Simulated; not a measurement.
## H_i (8-fold void) in Al2O3 (R-3c), charge 0

One charge state (0) of a hydrogen interstitial in Al2O3 (R-3c), run in a cell of 80 host atoms with 1 H put in.

Method: plane-wave PAW DFT, PBEsol; relaxation and single points of a defect supercell.

Most raw output is cut from this account.

## Step 1: The starting structure

The cell holds 81 atoms: 32 Al, 48 O and 1 H. Cell: a = 10.280 Å, b = 10.280 Å, c = 10.280 Å, α = 55.3°, β = 55.3°, γ = 55.3°. It derives from Al2O3 (space group R-3c). Nearest the centre at fractional (0.495, 0.496, 0.009): H81 at 0.00 Å, Al63 at 1.93 Å, Al12 at 1.93 Å, O47 at 1.93 Å, O10 at 1.93 Å, O59 at 1.98 Å, O28 at 1.99 Å, O75 at 2.04 Å.

Screening for the image-charge correction: ε∞ = (3.30, 3.30, 3.26), ε0 = (9.72, 9.72, 11.81), computed on the host (DFPT, PBEsol).

The cell's shortest repeat is 9.5 Å.

The total moment is held at 1 μB.

## Step 2: Geometry, PBEsol

Each atom starts 0.08 Å or so off its site in a random direction. Forces are taken at one point at (¼, ¼, ¼). The electron count is odd, so at least one spin is unpaired; this run locks the moment at 1 μB.

File q0_M1.relax/input.yaml:

```yaml
crystal:
  lattice:
    - [4.77386743, 2.75619364, 8.67653806]
    - [-4.77386743, 2.75619364, 8.67653806]
    - [0.0, -5.51238729, 8.67653806]
  atoms:
    - { symbol: Al, position: [0.32396044, 0.32396044, 0.32396044] }
    - { symbol: Al, position: [0.42603956, 0.42603956, 0.42603956] }
    - { symbol: Al, position: [0.07396044, 0.07396044, 0.07396044] }
    - { symbol: Al, position: [0.17603956, 0.17603956, 0.17603956] }
    - { symbol: O, position: [0.22207012, 0.02792988, 0.375] }
    - { symbol: O, position: [0.47207012, 0.125, 0.27792988] }
    - { symbol: O, position: [0.02792988, 0.375, 0.22207012] }
    - { symbol: O, position: [0.375, 0.22207012, 0.02792988] }
    - { symbol: O, position: [0.125, 0.27792988, 0.47207012] }
    - { symbol: O, position: [0.27792988, 0.47207012, 0.125] }
    - { symbol: Al, position: [0.32396044, 0.32396044, 0.82396044] }
    - { symbol: Al, position: [0.42603956, 0.42603956, 0.92603956] }
    - { symbol: Al, position: [0.07396044, 0.07396044, 0.57396044] }
    - { symbol: Al, position: [0.17603956, 0.17603956, 0.67603956] }
    - { symbol: O, position: [0.22207012, 0.02792988, 0.875] }
    - { symbol: O, position: [0.47207012, 0.125, 0.77792988] }
    - { symbol: O, position: [0.02792988, 0.375, 0.72207012] }
    - { symbol: O, position: [0.375, 0.22207012, 0.52792988] }
    - { symbol: O, position: [0.125, 0.27792988, 0.97207012] }
    - { symbol: O, position: [0.27792988, 0.47207012, 0.625] }
    - { symbol: Al, position: [0.32396044, 0.82396044, 0.32396044] }
    - { symbol: Al, position: [0.42603956, 0.92603956, 0.42603956] }
    - { symbol: Al, position: [0.07396044, 0.57396044, 0.07396044] }
    - { symbol: Al, position: [0.17603956, 0.67603956, 0.17603956] }
    - { symbol: O, position: [0.22207012, 0.52792988, 0.375] }
    - { symbol: O, position: [0.47207012, 0.625, 0.27792988] }
    - { symbol: O, position: [0.02792988, 0.875, 0.22207012] }
    - { symbol: O, position: [0.375, 0.72207012, 0.02792988] }
    - { symbol: O, position: [0.125, 0.77792988, 0.47207012] }
    - { symbol: O, position: [0.27792988, 0.97207012, 0.125] }
    - { symbol: Al, position: [0.32396044, 0.82396044, 0.82396044] }
    - { symbol: Al, position: [0.42603956, 0.92603956, 0.92603956] }
    - { symbol: Al, position: [0.07396044, 0.57396044, 0.57396044] }
    - { symbol: Al, position: [0.17603956, 0.67603956, 0.67603956] }
    - { symbol: O, position: [0.22207012, 0.52792988, 0.875] }
    - { symbol: O, position: [0.47207012, 0.625, 0.77792988] }
    - { symbol: O, position: [0.02792988, 0.875, 0.72207012] }
    - { symbol: O, position: [0.375, 0.72207012, 0.52792988] }
    - { symbol: O, position: [0.125, 0.77792988, 0.97207012] }
    - { symbol: O, position: [0.27792988, 0.97207012, 0.625] }
    - { symbol: Al, position: [0.82396044, 0.32396044, 0.32396044] }
    - { symbol: Al, position: [0.92603956, 0.42603956, 0.42603956] }
    - { symbol: Al, position: [0.57396044, 0.07396044, 0.07396044] }
    - { symbol: Al, position: [0.67603956, 0.17603956, 0.17603956] }
    - { symbol: O, position: [0.72207012, 0.02792988, 0.375] }
    - { symbol: O, position: [0.97207012, 0.125, 0.27792988] }
    - { symbol: O, position: [0.52792988, 0.375, 0.22207012] }
    - { symbol: O, position: [0.875, 0.22207012, 0.02792988] }
    - { symbol: O, position: [0.625, 0.27792988, 0.47207012] }
    - { symbol: O, position: [0.77792988, 0.47207012, 0.125] }
    - { symbol: Al, position: [0.82396044, 0.32396044, 0.82396044] }
    - { symbol: Al, position: [0.92603956, 0.42603956, 0.92603956] }
    - { symbol: Al, position: [0.57396044, 0.07396044, 0.57396044] }
    - { symbol: Al, position: [0.67603956, 0.17603956, 0.67603956] }
    - { symbol: O, position: [0.72207012, 0.02792988, 0.875] }
    - { symbol: O, position: [0.97207012, 0.125, 0.77792988] }
    - { symbol: O, position: [0.52792988, 0.375, 0.72207012] }
    - { symbol: O, position: [0.875, 0.22207012, 0.52792988] }
    - { symbol: O, position: [0.625, 0.27792988, 0.97207012] }
    - { symbol: O, position: [0.77792988, 0.47207012, 0.625] }
    - { symbol: Al, position: [0.82396044, 0.82396044, 0.32396044] }
    - { symbol: Al, position: [0.92603956, 0.92603956, 0.42603956] }
    - { symbol: Al, position: [0.57396044, 0.57396044, 0.07396044] }
    - { symbol: Al, position: [0.67603956, 0.67603956, 0.17603956] }
    - { symbol: O, position: [0.72207012, 0.52792988, 0.375] }
    - { symbol: O, position: [0.97207012, 0.625, 0.27792988] }
    - { symbol: O, position: [0.52792988, 0.875, 0.22207012] }
    - { symbol: O, position: [0.875, 0.72207012, 0.02792988] }
    - { symbol: O, position: [0.625, 0.77792988, 0.47207012] }
    - { symbol: O, position: [0.77792988, 0.97207012, 0.125] }
    - { symbol: Al, position: [0.82396044, 0.82396044, 0.82396044] }
    - { symbol: Al, position: [0.92603956, 0.92603956, 0.92603956] }
    - { symbol: Al, position: [0.57396044, 0.57396044, 0.57396044] }
    - { symbol: Al, position: [0.67603956, 0.67603956, 0.67603956] }
    - { symbol: O, position: [0.72207012, 0.52792988, 0.875] }
    - { symbol: O, position: [0.97207012, 0.625, 0.77792988] }
    - { symbol: O, position: [0.52792988, 0.875, 0.72207012] }
    - { symbol: O, position: [0.875, 0.72207012, 0.52792988] }
    - { symbol: O, position: [0.625, 0.77792988, 0.97207012] }
    - { symbol: O, position: [0.77792988, 0.97207012, 0.625] }
    - { symbol: H, position: [0.494839, 0.495925, 0.009237] }
  host:
    repeats: [2, 2, 2]
    atoms:
      - { symbol: Al, position: [0.64792089, 0.64792089, 0.64792089] }
      - { symbol: Al, position: [0.85207911, 0.85207911, 0.85207911] }
      # ... 8 more atoms of the perfect host
basis:
  ecutwfc: 420
  xc_grid: 2
hamiltonian:
  xc: pbesol
kpoints:
  mp_grid: { grid: [1, 1, 1], shift: [0.25, 0.25, 0.25] }
magnetization:
  spin_polarized: true
  initial_magnetization: 1
  spin_locking: { lock_magnetization: hard }
scf:
  occupations: { method: fixed }
  max_iter: 60
output:
  forces: true
  charged_corrections:
    epsilon: [3.3, 3.3, 3.26]
    static_epsilon: [9.72, 9.72, 11.81]
    defect_position: [0.494839, 0.495925, 0.009237]
relax:
  f_tol: 0.01
  max_steps: 80
  random_displacement: { amplitude: 0.08, seed: 4058 }
checkpoint:
  write: "../q0_M1.relax.run"
  compress: false
  write_wavefunctions: true
  write_every: 100000
```

Launch:

```
> dft run input.yaml --threads 2 --pin off --max-ram 3768MiB --backend cpu --events-out ev --progress --plain --runs-dir out
```

Wall time 2.5 min (2 threads of Arm Neoverse V2, shared host); peak memory 2.3 GiB.

The steps of the relaxation:

```tsv
step	energy less that of the first step (eV)	largest force component (eV/Å)
1	0.0000	2.5542
2	-3.0788	1.4690
3	-5.0097	0.2087
4	-5.0261	0.0823
5	-5.0289	0.0049
6	-5.0289	0.0049
```

The atoms that moved most (Å, from the sites as typed, ahead of the random displacement, the mean shift of all atoms taken out):

```tsv
atom	dx	dy	dz	length
H81	0.004	0.075	0.000	0.075
O10	-0.015	-0.045	-0.027	0.055
O47	0.030	-0.036	0.027	0.054
O28	-0.046	-0.009	0.027	0.054
O59	0.045	0.007	-0.027	0.053
O36	-0.030	0.034	-0.027	0.053
O75	0.015	0.043	0.027	0.053
Al1	0.003	-0.015	0.003	0.016
```

The largest force component ends at 0.0049 eV/Å, within the tolerance of 0.01 eV/Å. The energy fell by 5.03 eV, counted from the randomly displaced start.

Neighbours of H81 at the end:

```tsv
atom	distance (Å)
Al63	1.923
Al12	1.924
O10	2.035
O28	2.035
O47	2.036
O36	2.036
O59	2.037
O75	2.037
```

## Step 3: Single point

This run also reports how far each state near the gap is spread, and the spin density at the nuclei.

File q0_M1.point/input.yaml:

```yaml
crystal:
  checkpoint: "../q0_M1.relax.run"
  host: checkpoint
basis:
  ecutwfc: 420
  xc_grid: 2
hamiltonian:
  xc: pbesol
kpoints:
  mp_grid: { grid: [1, 1, 1], shift: [0.25, 0.25, 0.25] }
magnetization:
  spin_polarized: true
  initial_magnetization: 1
  spin_locking: { lock_magnetization: hard }
scf:
  occupations: { method: fixed }
  max_iter: 60
output:
  forces: true
  eigenvalues: true
  charged_corrections:
    epsilon: [3.3, 3.3, 3.26]
    static_epsilon: [9.72, 9.72, 11.81]
    defect_position: [0.494839, 0.495925, 0.009237]
  eigenstates: { localisation: true }
  populations: true
  efg: {}
checkpoint:
  read: "../q0_M1.relax.run"
  write: "../q0_M1.point.run"
  compress: false
  write_wavefunctions: false
  write_every: 100000
```

Elapsed: 43 s, on 2 threads; peak memory 2 GiB; 85 s of CPU time.

From eigenstates.tsv, first k-point; energies on the run's zero. The participation number counts the atoms that a state is spread over, of 81; bands count from 0.

```tsv
spin	band	energy (eV)	occupation	participation	largest share on	share
down	186	7.304	1.00	45.8	O48	0.04
down	187	7.307	1.00	48.9	O65	0.03
down	188	7.344	1.00	52.9	O39	0.02
down	189	7.345	1.00	52.9	O25	0.02
down	190	7.528	1.00	52.1	O69	0.02
down	191	7.528	1.00	52.1	O45	0.02
down	192	12.126	0.00	3.7	H81	0.50
down	193	14.088	0.00	76.8	H81	0.03
down	194	15.458	0.00	78.7	O25	0.02
down	195	16.390	0.00	60.2	Al12	0.03
down	196	16.496	0.00	62.7	Al41	0.02
up	187	7.298	1.00	43.7	O46	0.05
up	188	7.335	1.00	51.4	O39	0.03
up	189	7.335	1.00	51.4	O25	0.03
up	190	7.517	1.00	51.7	O29	0.03
up	191	7.518	1.00	51.7	O5	0.02
up	192	10.201	1.00	4.0	H81	0.47
up	193	14.016	0.00	79.7	O16	0.01
up	194	15.430	0.00	78.9	O25	0.02
up	195	16.322	0.00	53.2	Al12	0.05
up	196	16.489	0.00	62.1	Al41	0.02
up	197	16.631	0.00	72.2	Al1	0.03
```

Under PBEsol at one point at (¼, ¼, ¼), the highest filled state is spin up, spread over 4 of 81 atoms, and the lowest empty one, 1.92 eV above it, is spin down, spread over 4 of 81 atoms.

Löwdin populations of the atoms near the centre, and their excess over far atoms of the same element, which can also hold differences between inequivalent host sites (the log counts sites from 0):

```tsv
atom	distance from the centre (Å)	electrons	excess
H81	0.08	0.966	-
Al12	1.92	1.774	0.040
Al63	1.93	1.774	0.040
O10	1.97	6.768	-0.012
O47	1.99	6.768	-0.012
O28	2.03	6.768	-0.012
O59	2.04	6.768	-0.012
O36	2.09	6.768	-0.012
```

The largest moments in the atoms' spheres: H81 0.52, O10 0.05, O28 0.05, O47 0.05, O36 0.05, O75 0.05 μB.

Isotropic hyperfine couplings from the contact spin densities (Fermi contact term with core polarisation, no dipolar part), the largest:

```tsv
atom	isotope	distance from the centre (Å)	contact spin density (e/Å³)	A (MHz)
H81	1H	0.08	1.92	1274.6
O28	17O	2.03	0.429	-38.5
O10	17O	1.97	0.429	-38.5
O36	17O	2.09	0.428	-38.4
O47	17O	1.99	0.428	-38.4
O59	17O	2.04	0.427	-38.3
O75	17O	2.10	0.427	-38.3
Al14	27Al	5.44	0.102	17.7
Al61	27Al	5.47	0.102	17.7
Al12	27Al	1.92	-0.0903	-15.6
```

## Step 4: A variation

A result that moves with a numerical setting isn't converged in it, so settings are changed against the first run's last step.

File q0_M1.try0/input.yaml:

```yaml
crystal:
  lattice:
    - [4.77386743, 2.75619364, 8.67653806]
    - [-4.77386743, 2.75619364, 8.67653806]
    - [0.0, -5.51238729, 8.67653806]
  atoms:
    - { symbol: Al, position: [0.32465396, 0.32221704, 0.32613397] }
    - { symbol: Al, position: [0.42739263, 0.42492524, 0.42743594] }
[... 7 atom lines left out ...]
    - { symbol: O, position: [0.27370065, 0.46928035, 0.12959336] }
[... 1 atom line left out ...]
    - { symbol: Al, position: [0.42718802, 0.42540015, 0.926452] }
[... 11 atom lines left out ...]
    - { symbol: Al, position: [0.17529341, 0.67575499, 0.1774069] }
[... 3 atom lines left out ...]
    - { symbol: O, position: [0.37183258, 0.72670471, 0.03035498] }
[... 7 atom lines left out ...]
    - { symbol: O, position: [0.47108767, 0.62852892, 0.77295986] }
[... 7 atom lines left out ...]
    - { symbol: Al, position: [0.67817226, 0.17351392, 0.17679232] }
[... 2 atom lines left out ...]
    - { symbol: O, position: [0.53110293, 0.3700502, 0.22771601] }
[... 11 atom lines left out ...]
    - { symbol: O, position: [0.63030356, 0.27194215, 0.9703599] }
[... 3 atom lines left out ...]
    - { symbol: Al, position: [0.57498374, 0.57319442, 0.07424388] }
[... 11 atom lines left out ...]
    - { symbol: O, position: [0.72846025, 0.52927891, 0.87113795] }
[... 5 atom lines left out ...]
    - { symbol: H, position: [0.50091582, 0.4993952, 0.00042195] }
  host:
    repeats: [2, 2, 2]
    atoms:
      - { symbol: Al, position: [0.64792089, 0.64792089, 0.64792089] }
      - { symbol: Al, position: [0.85207911, 0.85207911, 0.85207911] }
      # ... 8 more atoms of the perfect host
basis:
  ecutwfc: 420
  xc_grid: 2
hamiltonian:
  xc: pbesol
kpoints:
  mp_grid: { grid: [1, 1, 1], shift: [0.0, 0.0, 0.0] }
magnetization:
  spin_polarized: true
  initial_magnetization: 1
  spin_locking: { lock_magnetization: hard }
scf:
  occupations: { method: fixed }
  convergence: { dr2_threshold: 1.0e-08 }
  algorithm: density_mixing
  max_iter: 60
output:
  forces: true
  eigenvalues: true
  charged_corrections:
    epsilon: [3.3, 3.3, 3.26]
    static_epsilon: [9.72, 9.72, 11.81]
    defect_position: [0.494839, 0.495925, 0.009237]
```

It took 25 s on 2 threads; peak memory 1.3 GiB; 49 s of CPU time.

The change under test: scf.convergence.dr2_threshold = 1e-08, scf.algorithm = "density_mixing" and kpoints.mp_grid.shift = [0.0, 0.0, 0.0] (was [0.25, 0.25, 0.25]). Keys that steer the run, such as step limits, occupations and the start, can differ too, as the input shows.

The energy moves by 0.148 eV against the sound run on this structure.

From the caveats of place-levels on the PBEsol run of this state at one point at (¼, ¼, ¼), each cut to its opening words:

- charge 0 (1 μB): flagged: stability check not made

## Step 5: Results

```json
{"charge": "0", "total moment": "1.00 μB, locked in the input", "energy gained in the first finished relaxation of this state as set up": "5.03 eV, from the start as set up", "largest displacement from the places given at the start": "0.07 Å", "neighbours of H81": "Al 1.92, Al 1.92, O 2.04, O 2.04, O 2.04, O 2.04, O 2.04, O 2.04 Å", "highest filled state at the first k-point": "spin up, spread over 4 of 81 atoms", "lowest empty state at the first k-point": "1.92 eV above it, spin down, spread over 4 of 81 atoms", "largest moment in an atom's sphere": "0.52 μB on H81", "largest contact hyperfine coupling": "1275 MHz (1H, H81)"}
```

What this shows: At charge 0 the cell relaxes by 5.03 eV from its start (a figure that depends in part on that start) in its first finished relaxation; after the last one (PBEsol) atoms stand up to 0.07 Å from the places given at the start; at the first k-point the highest filled state is spread over 4 of 81 atoms and the lowest empty one lies 1.92 eV above it. place-levels (PBEsol) holds charge 0 at 1 μB, and puts (+1/0) at 4.79 eV (no change of the lowest state) and (0/−1) at 3.73 eV (no change of the lowest state) above the valence top, with a gap of 6.03 eV. The energy fell by 5.029 eV from the randomly displaced start; against the sites as typed, H81 ends farthest off, by 0.07 Å, once the mean shift is taken out. Keep in mind: one k-point off the zone centre stands for the whole zone; PBEsol makes the gap too small and tends to spread out bound carriers.

[Logs are printed without paths, hosts, clocks, repeated set-up lines and the standing remarks that a program may print on its own settings, such as how far it seeks lower states.]

[Hosts, paths, dates, database ids (printed as entryN), source tags and the programs' standing remarks are cut or masked in the printed files.]

[A defect's name tells the site on which it was built; relaxed atoms can leave that site.]

[For some hosts the program warned that the k-mesh of the response run may be too coarse for force constants and the static dielectric constant; such warnings are not shown here.]
